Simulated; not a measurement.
## Cs2CdCl4: convergence and level of theory in optics

Aim: to see which settings the spectrum of Cs2CdCl4 depends on, and what each costs.

Program: an electronic-structure code. Level of theory: DFT, PBE, plane-wave PAW, default files, scalar-relativistic, independent-particle optical response without local fields. Results are calculated unless marked as measured.

## Step 1: The structure

It takes space group I4/mmm (No. 139, tetragonal). The conventional cell has a = 5.260 Å, b = 5.260 Å, c = 16.880 Å, α = 90.00°, β = 90.00°, γ = 90.00°. Nearest to Cs lie 9 Cl at 3.51 to 3.72 Å. Nearest to Cd lie 6 Cl at 2.52 to 2.63 Å. Cl has 2 Cd at 2.63 Å and 4 Cs at 3.57 Å nearest. Nearest to Cl lie 1 Cd at 2.52 Å and 5 Cs at 3.51 to 3.72 Å. Farther neighbours and most contacts between anions are not listed.

## Step 2: Spectrum

The spectrum is a sum over vertical transitions between filled and empty bands at the fixed density, so many empty bands are needed.

File input.yaml:

```yaml
crystal:
  lattice:
    - [-2.63, 2.63, 8.44]
    - [2.63, -2.63, 8.44]
    - [2.63, 2.63, -8.44]
  atoms:
    - { symbol: Cs, position: [0.643, 0.643, 0.0] }
    - { symbol: Cs, position: [0.357, 0.357, 0.0] }
    - { symbol: Cd, position: [0.0, 0.0, 0.0] }
    - { symbol: Cl, position: [0.0, 0.5, 0.5] }
    - { symbol: Cl, position: [0.5, 0.0, 0.5] }
    - { symbol: Cl, position: [0.851, 0.851, 0.0] }
    - { symbol: Cl, position: [0.149, 0.149, 0.0] }
kpoints:
  mp_grid: { grid: [6, 6, 6] }
scf:
  occupations: { method: fixed }
hamiltonian:
  xc: pbe
  pseudopotentials: { kind: paw }
output:
  optics:
    e_range: [0, 14]
    de: 0.05
    sigma: 0.15
    nscf_kmesh: { grid: [6, 6, 6] }
    bands: { spectra_wanted_up_to: 14 }
```

Command:

```bash
dft run input.yaml --threads 4 --pin off --max-ram 8192MiB --backend cpu --events-out ev --progress --plain --runs-dir out
```

Numbers of over 12 decimals in the logs are rounded to 6 here.

The log of the run:

```text
[...]
Crystal: 7 atoms, lattice volume = 233.515 Å³
Basis set: ecut = 420 eV, 4589 PW (Γ), FFT grids on a1+a3, a2+a3, a3
Bands: 40, of which v1, the nominal top of the filled ones, is band 33 counted from 1 (32 counted from 0)
[...]
Space group: I4/mmm (ITA 139), of the structure as read, at distance tolerance 6.2e-5 Å
k-points: 30 of 216
[...]
preconditioner: auto → Resta (q_TF=auto, 2.210 Å⁻¹)  ε∞=3.1  [insulator: Δε(μ)=3.375 eV  Ē_g=12.702 eV  n_scr=32 (ndim 8)  ℏωp=18.5 eV  f_vac=0.125  ε∞_Penn≈3.1]
[...]
SCF 1 converged in 9 iterations: F = -23925.448053 eV  dr2 = 2.40e-12
[...]
SCF converged after 9 iterations
Free energy (F): -23925.448053 eV
[...]
Fermi energy:    2.861965 eV
[...]
(head of the table of spectra)
# eps_inf(xx yy zz) = 3.194195 3.194195 3.213894
# eps_inf_bands = all
# eps_inf_summed_bands(xx yy zz) = 3.135160 3.135160 3.155546
# eps_inf_completed(xx yy zz) = 3.194195 3.194195 3.213894
# k_sum = mesh_cells
# eps2_relative_error = 0.0035
# eps_inf_relative_error = 0.0043
# f_sum_n_eff(xx yy zz) = 43.457304 43.457304 43.565858 of n_electrons = 66.000000
# f_sum_n_eff_momentum_only(xx yy zz) = 48.075790 48.075790 48.312252
# n_bands = 97
# n_bands_set_by = photon_energy
# valid_up_to_ev = 19.791260
# evaluated_top_ev = 121.950000
# all_electron_strengths = true
# band_completion = completed
# lanczos_steps = 7
# wanted_up_to_ev = 14.000000
# change_inside_cells = 0.0001 (estimated)
```

It took 60 s on 4 threads of Intel Xeon Platinum 8488C (Sapphire Rapids), shared host; peak memory 2.5 GiB; 3.6 min of CPU time.

This step gave:

| Property | Result |
| --- | --- |
| electronic dielectric constant ε∞, mean over x, y and z (by symmetry where fewer were run) | 3.201 |
| absorption onset, first axis (α over 10⁴ cm⁻¹, or the direct gap if that lies higher) | 3.973 eV |
| main peak of Im epsilon, first axis | 8.349 eV |
| least direct gap on the mesh | 3.973 eV |
| bands summed | 97 |
| spectra valid up to | 19.79 eV |
| program's estimate of the k-sum error in Im epsilon | 0.35 % |
| electrons in the f-sum | 43.46 |

The Im ε has structure finer than the step of the table below, so its rows give means over 0.5 eV, whole bins alone (the curve runs from 0 to 14 eV). Peaks (eV: height): E ∥ x or y 6.30: 2.99, 8.35: 4.40, 12.25: 3.68, 13.75: 3.93; E ∥ z 6.25: 3.70, 7.75: 3.96, 12.30: 3.75, 13.20: 3.27.

Im ε against photon energy; means over each step:

| photon energy (eV) | E ∥ x or y | E ∥ z |
| --- | --- | --- |
| 3.5 | 3.3e-4 | 9.0e-5 |
| 4.0 | 0.289 | 0.235 |
| 4.5 | 1.15 | 0.789 |
| 5.0 | 1.22 | 0.707 |
| 5.5 | 1.07 | 0.836 |
| 6.0 | 1.99 | 2.42 |
| 6.5 | 2.54 | 2.94 |
| 7.0 | 2.12 | 2.93 |
| 7.5 | 2.80 | 3.57 |
| 8.0 | 3.42 | 3.38 |
| 8.5 | 3.86 | 2.98 |
| 9.0 | 2.95 | 3.05 |
| 9.5 | 2.73 | 2.74 |
| 10.0 | 1.94 | 2.38 |
| 10.5 | 1.78 | 2.20 |
| 11.0 | 2.13 | 2.59 |
| 11.5 | 2.41 | 2.60 |
| 12.0 | 3.33 | 2.86 |
| 12.5 | 2.97 | 3.10 |
| 13.0 | 2.36 | 2.87 |
| 13.5 | 3.50 | 3.17 |

## Step 3: Functional LDA

Another local or semilocal functional on the same cell shows how much of the result is the choice of functional.

This step: DFT, LDA, plane-wave PAW, default files, scalar-relativistic, independent-particle optical response without local fields.

input.yaml: that of step 2 with these lines changed.

```diff
@@ -18,3 +18,3 @@
 hamiltonian:
-  xc: pbe
+  xc: lda
   pseudopotentials: { kind: paw }
```

The log of the run:

```text
[...]
Crystal: 7 atoms, lattice volume = 233.515 Å³
Basis set: ecut = 420 eV, 4589 PW (Γ), FFT grids on a1+a3, a2+a3, a3
Bands: 40, of which v1, the nominal top of the filled ones, is band 33 counted from 1 (32 counted from 0)
[...]
k-points: 30 of 216
[...]
SCF 1 converged in 11 iterations: F = -23315.415029 eV  dr2 = 1.19e-12
[...]
SCF converged after 11 iterations
Free energy (F): -23315.415029 eV
[...]
Fermi energy:    2.601146 eV
[...]
(head of the table of spectra)
# eps_inf(xx yy zz) = 3.356402 3.356402 3.371094
# eps_inf_bands = all
# eps_inf_summed_bands(xx yy zz) = 3.297186 3.297186 3.312912
# eps_inf_completed(xx yy zz) = 3.356402 3.356402 3.371094
# k_sum = mesh_cells
# eps2_relative_error = 0.0029
# eps_inf_relative_error = 0.0043
# f_sum_n_eff(xx yy zz) = 43.476813 43.476813 43.612864 of n_electrons = 66.000000
# f_sum_n_eff_momentum_only(xx yy zz) = 48.261476 48.261476 48.537254
# n_bands = 98
# n_bands_set_by = photon_energy
# valid_up_to_ev = 19.671941
# evaluated_top_ev = 121.850000
# all_electron_strengths = true
# band_completion = completed
# lanczos_steps = 7
# wanted_up_to_ev = 14.000000
# change_inside_cells = 0.0000 (estimated)
```

Run time: 60 s. Hardware: 4 threads; peak memory 2.6 GiB.

Read-outs, printed or worked out from the files:

- electronic dielectric constant ε∞, mean over x, y and z (by symmetry where fewer were run): 3.361
- absorption onset, first axis (α over 10⁴ cm⁻¹, or the direct gap if that lies higher): 3.677 eV
- main peak of Im epsilon, first axis: 8.117 eV
- photocurrent from vertical transitions in a film 500 nm thick on a perfect mirror (two passes), AM1.5G, no front reflection, all carriers collected: 0.1946 mA/cm²
- least direct gap on the mesh: 3.677 eV
- bands summed: 98
- spectra valid up to: 19.67 eV
- program's estimate of the k-sum error in Im epsilon: 0.29 %
- electrons in the f-sum: 43.48

The runs together, line E ∥ x or y. Table of Im ε, E ∥ x or y by photon energy; read off at these points:

| photon energy (eV) | base run | functional LDA |
| --- | --- | --- |
| 3.250 | 0 | 5.4e-6 |
| 3.500 | 0 | 0.0121 |
| 3.750 | 0.00396 | 0.327 |
| 4.000 | 0.219 | 0.928 |
| 4.250 | 0.803 | 1.32 |
| 4.500 | 1.19 | 1.44 |
| 4.750 | 1.31 | 1.34 |
| 5.000 | 1.22 | 1.22 |
| 5.250 | 1.12 | 1.16 |
| 5.500 | 1.00 | 1.61 |
| 5.750 | 1.29 | 2.16 |
| 6.000 | 1.87 | 3.22 |
| 6.250 | 2.94 | 2.60 |
| 6.300 | 2.99 | 2.43 |
| 6.500 | 2.54 | 2.16 |
| 6.750 | 2.07 | 2.26 |
| 7.000 | 2.10 | 2.48 |
| 7.250 | 2.26 | 3.02 |
| 7.500 | 2.80 | 3.58 |
| 7.750 | 3.34 | 3.13 |
| 8.000 | 3.18 | 4.17 |
| 8.100 | 3.41 | 4.53 |
| 8.250 | 4.16 | 4.15 |
| 8.350 | 4.40 | 3.67 |
| 8.500 | 3.95 | 3.17 |
| 8.750 | 3.10 | 3.07 |
| 9.000 | 2.87 | 3.25 |
| 9.250 | 3.06 | 2.95 |
| 9.500 | 2.79 | 2.27 |
| 9.750 | 2.18 | 1.93 |
| 10.000 | 1.94 | 1.84 |
| 10.250 | 1.74 | 1.90 |
| 10.500 | 1.78 | 1.95 |
| 10.750 | 1.85 | 2.15 |
| 11.000 | 2.19 | 2.37 |
| 11.250 | 2.28 | 2.47 |
| 11.500 | 2.36 | 2.77 |
| 11.750 | 2.75 | 3.66 |
| 11.900 | 3.17 | 3.98 |
| 12.000 | 3.41 | 3.87 |
| 12.250 | 3.68 | 2.56 |
| 12.500 | 2.92 | 2.18 |
| 12.750 | 2.28 | 2.29 |
| 13.000 | 2.26 | 2.79 |
| 13.250 | 2.77 | 3.47 |
| 13.500 | 3.61 | 3.68 |
| 13.750 | 3.93 | 3.66 |
| 14.000 | 3.78 | 3.68 |

ε∞ goes from 3.20 to 3.36, the least direct gap goes from 3.97 to 3.68 eV, the onset goes from 3.97 to 3.68 eV and the main peak goes from 8.35 to 8.12 eV, at about the same cost.

## Step 4: Functional r2SCAN

r2SCAN is a meta-GGA; through the kinetic-energy density it tends to open gaps somewhat over a GGA.

This step: DFT, r2SCAN, plane-wave PAW, default files, scalar-relativistic, independent-particle optical response without local fields.

input.yaml: that of step 3 with these lines changed.

```diff
@@ -18,3 +18,3 @@
 hamiltonian:
-  xc: lda
+  xc: r2scan
   pseudopotentials: { kind: paw }
```

The log of the run:

```text
[...]
Crystal: 7 atoms, lattice volume = 233.515 Å³
Basis set: ecut = 500 eV, 5967 PW (Γ), FFT grids on a1+a3, a2+a3, a3, exchange–correlation on 160×160×288 points (64 copies of the dense FFT grid, shifted against one another)
Bands: 40, of which v1, the nominal top of the filled ones, is band 33 counted from 1 (32 counted from 0)
[...]
k-points: 30 of 216
[...]
SCF 1 converged in 10 iterations: F = -23987.671374 eV  dr2 = 1.41e-12
[...]
SCF converged after 10 iterations
Free energy (F): -23987.671374 eV
[...]
Fermi energy:    2.457170 eV
[...]
(head of the table of spectra)
# eps_inf(xx yy zz) = 2.951307 2.951307 2.970206
# eps_inf_bands = all
# eps_inf_summed_bands(xx yy zz) = 2.893144 2.893144 2.912435
# eps_inf_completed(xx yy zz) = 2.951307 2.951307 2.970206
# k_sum = mesh_cells
# eps2_relative_error = 0.0041
# eps_inf_relative_error = 0.0047
# f_sum_n_eff(xx yy zz) = 45.486774 45.486774 45.559211 of n_electrons = 66.000000
# f_sum_n_eff_momentum_only(xx yy zz) = 45.501803 45.501803 45.679924
# n_bands = 96
# n_bands_set_by = photon_energy
# valid_up_to_ev = 20.698531
# evaluated_top_ev = 125.650000
# all_electron_strengths = true
# band_completion = completed
# lanczos_steps = 7
# wanted_up_to_ev = 14.000000
# change_inside_cells = 0.0001 (estimated)
```

It took 1.7 min on 4 threads; peak memory 3.2 GiB; 6.2 min of CPU time.

Numbers from this step:

| Quantity | Value |
| --- | --- |
| electronic dielectric constant ε∞, mean over x, y and z (by symmetry where fewer were run) | 2.958 |
| absorption onset, first axis (α over 10⁴ cm⁻¹, or the direct gap if that lies higher) | 4.624 eV |
| main peak of Im epsilon, first axis | 12.88 eV |
| least direct gap on the mesh | 4.624 eV |
| bands summed | 96 |
| spectra valid up to | 20.70 eV |
| program's estimate of the k-sum error in Im epsilon | 0.41 % |
| electrons in the f-sum | 45.49 |

The Im ε, E ∥ x or y has structure finer than the step of the table below, so its rows give means over 0.5 eV, whole bins alone (the curve runs from 0 to 14 eV). Peaks (eV: height): base run 6.30: 2.99, 8.35: 4.40, 12.25: 3.68, 13.75: 3.93; functional r2SCAN 6.95: 2.88, 9.05: 3.96, 12.90: 4.04.

The runs together, line E ∥ x or y. Table of Im ε, E ∥ x or y by photon energy; means over each step:

| photon energy (eV) | base run | functional r2SCAN |
| --- | --- | --- |
| 3.5 | 3.3e-4 | 0 |
| 4.0 | 0.289 | 0 |
| 4.5 | 1.15 | 0.0847 |
| 5.0 | 1.22 | 0.788 |
| 5.5 | 1.07 | 1.06 |
| 6.0 | 1.99 | 0.910 |
| 6.5 | 2.54 | 1.43 |
| 7.0 | 2.12 | 2.59 |
| 7.5 | 2.80 | 1.85 |
| 8.0 | 3.42 | 2.22 |
| 8.5 | 3.86 | 3.02 |
| 9.0 | 2.95 | 3.72 |
| 9.5 | 2.73 | 2.93 |
| 10.0 | 1.94 | 2.61 |
| 10.5 | 1.78 | 2.20 |
| 11.0 | 2.13 | 1.75 |
| 11.5 | 2.41 | 1.92 |
| 12.0 | 3.33 | 2.29 |
| 12.5 | 2.97 | 2.90 |
| 13.0 | 2.36 | 3.37 |
| 13.5 | 3.50 | 2.08 |

ε∞ goes from 3.20 to 2.96, the least direct gap goes from 3.97 to 4.62 eV, the onset goes from 3.97 to 4.62 eV and the main peak, at 8.35 eV before, now lies at 12.9 eV, at 1.7 times the base run's time.

## Step 5: Static response with local fields, r2SCAN

A static field by perturbation theory: the induced potential is included, and the Born charges come with it.

This step: DFT, r2SCAN, plane-wave PAW, default files, scalar-relativistic, static field response by perturbation theory with local fields.

input.yaml: that of step 4 with these lines changed.

```diff
@@ -20,8 +20,2 @@
   pseudopotentials: { kind: paw }
-output:
-  optics:
-    e_range: [0, 14]
-    de: 0.05
-    sigma: 0.15
-    nscf_kmesh: { grid: [6, 6, 6] }
-    bands: { spectra_wanted_up_to: 14 }
+dielectric: {}
```

The log of the run:

```text
[...]
Crystal: 7 atoms, lattice volume = 233.515 Å³
Basis set: ecut = 500 eV, 5967 PW (Γ), exchange–correlation on 288×288×288 points (64 copies of the dense FFT grid, shifted against one another)
Bands: 40, of which v1, the nominal top of the filled ones, is band 33 counted from 1 (32 counted from 0)
[...]
k-points: 68 of 216 (irreducible under 2 space group operations, time reversal used)
[...]
SCF 1 converged in 9 iterations: F = -23987.671374 eV  dr2 = 1.76e-11
[...]
DFPT response loops at Γ: preconditioner auto → Resta (q_TF=auto, 2.210 Å⁻¹)  ε∞=3.8 (no band partly filled); β = 1.00, the filter's whole step (`scf.mixing.beta` (0.50) is not read by the response loops at its default; to damp them type it under 1.00, their step now; it binds the ground state too); Broyden in place of MSR1
SCF converged after 9 iterations
Free energy (F): -23987.671374 eV
[...]
Fermi energy:    2.457170 eV
[...]
ε∞ (high-frequency dielectric tensor):
[...]
```

It took 5.1 min on 4 threads; peak memory 7.3 GiB; 20 min of CPU time.

Read-outs, printed or worked out from the files:

| Item | Value |
| --- | --- |
| electronic dielectric constant ε∞, mean over x, y and z (by symmetry where fewer were run) | 2.734 |

ε∞ with local fields:

```
2.76 0.00 0.00
0.00 2.76 0.00
0.00 0.00 2.68
```

Diagonal elements. Born, by row:

| atom | Z*xx (e) | Z*yy (e) | Z*zz (e) |
| --- | --- | --- | --- |
| Cs1 | 1.271 | 1.271 | 1.312 |
| Cs2 | 1.271 | 1.271 | 1.312 |
| Cd3 | 2.577 | 2.577 | 2.094 |
| Cl4 | -2.018 | -1.021 | -0.814 |
| Cl5 | -1.021 | -2.018 | -0.814 |
| Cl6 | -1.04 | -1.04 | -1.544 |
| Cl7 | -1.04 | -1.04 | -1.544 |

The principal values of the ε∞ with local fields are 2.68, 2.76 and 2.76.

## Step 6: Spin-orbit coupling

Spin-orbit coupling splits p, d and f bands, most on heavy atoms, and doubles the states to solve for.

This step: DFT, PBE, plane-wave PAW, default files, with spin-orbit coupling, independent-particle optical response without local fields.

input.yaml: that of step 5 with these lines changed.

```diff
@@ -18,4 +18,13 @@
 hamiltonian:
-  xc: r2scan
-  pseudopotentials: { kind: paw }
-dielectric: {}
+  xc: pbe
+  pseudopotentials: { kind: paw_fr }
+magnetization:
+  noncollinear: true
+  spin_orbit: true
+output:
+  optics:
+    e_range: [0, 14]
+    de: 0.05
+    sigma: 0.15
+    nscf_kmesh: { grid: [6, 6, 6] }
+    bands: { spectra_wanted_up_to: 14 }
```

The log of the run:

```text
[...]
Crystal: 7 atoms, lattice volume = 233.515 Å³
Basis set: ecut = 420 eV, 4589 PW (Γ), FFT grids on a1+a3, a2+a3, a3
Bands: 80, of which v1, the nominal top of the filled ones, is band 66 counted from 1 (65 counted from 0)
[...]
k-points: 30 of 216
[...]
SCF 1 converged in 12 iterations: F = -23936.678247 eV  dr2 = 3.60e-12
[...]
SCF converged after 12 iterations
Magnetization: |M| = 0.0000 μB,  M = (+0.0000, +0.0000, +0.0000) μB
[...]
Free energy (F): -23936.678247 eV
[...]
Fermi energy:    2.866622 eV
[...]
(head of the table of spectra)
# eps_inf(xx yy zz) = 3.197277 3.197277 3.216770
# eps_inf_bands = all
# eps_inf_summed_bands(xx yy zz) = 3.136952 3.136952 3.156854
# eps_inf_completed(xx yy zz) = 3.197277 3.197277 3.216770
# k_sum = mesh_cells
# eps2_relative_error = 0.0032
# eps_inf_relative_error = 0.0043
# f_sum_n_eff(xx yy zz) = 43.322260 43.322260 43.404794 of n_electrons = 66.000000
# f_sum_n_eff_momentum_only(xx yy zz) = 47.876170 47.876170 48.078932
# n_bands = 192
# n_bands_set_by = photon_energy
# valid_up_to_ev = 19.692694
# evaluated_top_ev = 121.750000
# all_electron_strengths = true
# band_completion = completed
# lanczos_steps = 7
# wanted_up_to_ev = 14.000000
# change_inside_cells = 0.0001 (estimated)
```

It took 12 min on 4 threads; peak memory 5.8 GiB; 43 min of CPU time.

Read-outs, printed or worked out from the files:

* electronic dielectric constant ε∞, mean over x, y and z (by symmetry where fewer were run): 3.204
* absorption onset, first axis (α over 10⁴ cm⁻¹, or the direct gap if that lies higher): 3.919 eV
* main peak of Im epsilon, first axis: 8.346 eV
* least direct gap on the mesh: 3.919 eV
* bands summed: 192
* spectra valid up to: 19.69 eV
* program's estimate of the k-sum error in Im epsilon: 0.32 %
* electrons in the f-sum: 43.32

The runs together, line E ∥ x or y. The Im ε, E ∥ x or y by photon energy; read off at these points:

| photon energy (eV) | base run | spin-orbit coupling |
| --- | --- | --- |
| 3.500 | 0 | 0 |
| 3.750 | 0.00396 | 0.00844 |
| 4.000 | 0.219 | 0.247 |
| 4.250 | 0.803 | 0.788 |
| 4.500 | 1.19 | 1.19 |
| 4.750 | 1.31 | 1.32 |
| 5.000 | 1.22 | 1.23 |
| 5.250 | 1.12 | 1.13 |
| 5.500 | 1.00 | 1.01 |
| 5.750 | 1.29 | 1.35 |
| 6.000 | 1.87 | 1.87 |
| 6.250 | 2.94 | 2.91 |
| 6.300 | 2.99 | 2.97 |
| 6.500 | 2.54 | 2.52 |
| 6.750 | 2.07 | 2.08 |
| 7.000 | 2.10 | 2.10 |
| 7.250 | 2.26 | 2.28 |
| 7.500 | 2.80 | 2.81 |
| 7.750 | 3.34 | 3.34 |
| 8.000 | 3.18 | 3.19 |
| 8.250 | 4.16 | 4.14 |
| 8.350 | 4.40 | 4.36 |
| 8.500 | 3.95 | 3.92 |
| 8.750 | 3.10 | 3.10 |
| 9.000 | 2.87 | 2.89 |
| 9.250 | 3.06 | 3.08 |
| 9.500 | 2.79 | 2.80 |
| 9.750 | 2.18 | 2.19 |
| 10.000 | 1.94 | 1.94 |
| 10.250 | 1.74 | 1.76 |
| 10.500 | 1.78 | 1.79 |
| 10.750 | 1.85 | 1.87 |
| 11.000 | 2.19 | 2.26 |
| 11.250 | 2.28 | 2.47 |
| 11.500 | 2.36 | 2.74 |
| 11.750 | 2.75 | 3.54 |
| 11.900 | 3.17 | 3.88 |
| 12.000 | 3.41 | 3.65 |
| 12.250 | 3.68 | 2.52 |
| 12.500 | 2.92 | 2.28 |
| 12.750 | 2.28 | 2.61 |
| 13.000 | 2.26 | 3.11 |
| 13.250 | 2.77 | 3.23 |
| 13.500 | 3.61 | 3.48 |
| 13.750 | 3.93 | 3.43 |
| 14.000 | 3.78 | 3.02 |

ε∞ stays at 3.20, the least direct gap goes from 3.97 to 3.92 eV, the onset goes from 3.97 to 3.92 eV and the main peak stays at 8.35 eV, at 12 times the base run's time.

## Step 7: The ladder

Missteps, static runs and runs along another axis are left out of this table.

Times are for 4 threads of Intel Xeon Platinum 8488C (Sapphire Rapids), shared host. The runs compared:

| no. | run | main peak of Im epsilon, first axis (eV) | electronic dielectric constant ε∞, mean over x, y and z (by symmetry where fewer were run) | absorption onset, first axis (α over 10⁴ cm⁻¹, or the direct gap if that lies higher) (eV) | time | memory (GiB) |
| --- | --- | --- | --- | --- | --- | --- |
| 1 | spectrum | 8.349 | 3.201 | 3.973 | 60 s | 2.5 |
| 2 | functional LDA | 8.117 | 3.361 | 3.677 | 60 s | 2.6 |
| 3 | functional r2SCAN | 12.88 | 2.958 | 4.624 | 1.7 min | 3.2 |
| 4 | spin-orbit coupling | 8.346 | 3.204 | 3.919 | 12 min | 5.8 |

## Step 8: Summary of results

| Property | Result |
| --- | --- |
| electronic dielectric constant ε∞, mean over x, y and z (by symmetry where fewer were run) (independent particles) | 3.20 |
| absorption onset, first axis (α over 10⁴ cm⁻¹, or the direct gap if that lies higher) | 3.97 eV |
| main peak of Im epsilon, first axis | 8.35 eV |
| electronic dielectric constant ε∞, mean over x, y and z (by symmetry where fewer were run) (static response with local fields, r2SCAN) | 2.73 |

In words: ε∞ moves most in “functional r2SCAN” (-8 %) and “functional LDA” (+5 %). It changes by under 1 % in “spin-orbit coupling”. Lines 0.15 eV wide carry a tail of absorption under the direct gap, past the threshold already at 3.93 eV. In the base spectrum excitons and phonon-assisted transitions are missing, and so are local fields; PBE gaps are as a rule too small, which pulls the onset down and ε∞ up. In the base run ε includes the program's bounded estimate of what the bands above those summed add. Spin-orbit coupling is left out of the base run although heavy atoms are present.

[Logs are printed without paths, hosts, clocks, repeated set-up lines and the standing remarks that a program may print on its own settings, such as how far it seeks lower states.]

[Hosts, paths, dates, database ids (printed as entryN), source tags and the programs' standing remarks are cut or masked in the printed files.]
